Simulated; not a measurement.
# Calculated records

## Lattice dynamics of Sb (R-3m, 2 atoms in the cell)

The structure is trigonal, space group R-3m (No. 166). The conventional cell has a = 4.322 Å, b = 4.322 Å, c = 11.053 Å, α = 90.00°, β = 90.00°, γ = 120.00°. Nearest to Sb lie 3 Sb at 2.93 Å.

* method: DFT PBEsol, scalar-relativistic, plane waves, PAW
* program: unnamed code
* settings of one run: cutoff 420 eV, 15×15×15 k-mesh, Methfessel-Paxton occupations, smearing width 0.2 eV
* cost: 3 runs, 2 min in all on 4 threads of Arm Neoverse V1, shared host (the runs of this entry)
* notes: With no gap, or one that is small against the smearing, the frequencies hang on the k mesh and the smearing, most of all near Kohn anomalies. Spin-orbit coupling is left out, which can matter for the heavy elements here. These are harmonic frequencies at zero temperature: anharmonic shifts, linewidths and thermal expansion are left out.
* space group after relaxation (within 0.01 Å): R-3m
* volume per atom: 29.8 Å³
* electronic character: no gap on this mesh
* highest optical mode at the zone centre (no LO-TO term): 140 cm⁻¹
* lowest optical zone-centre mode: 90.0 cm⁻¹
* imaginary modes at Γ (the only wavevector solved): none

The structure is stable against zone-centre distortions, since no mode there is imaginary; other wavevectors were not solved, so zone-boundary instabilities are untested. The optical modes at Γ span 90 to 140 cm⁻¹.

[Hosts, paths, dates, database ids (printed as entryN), source tags and the programs' standing remarks are cut or masked in the printed files.]
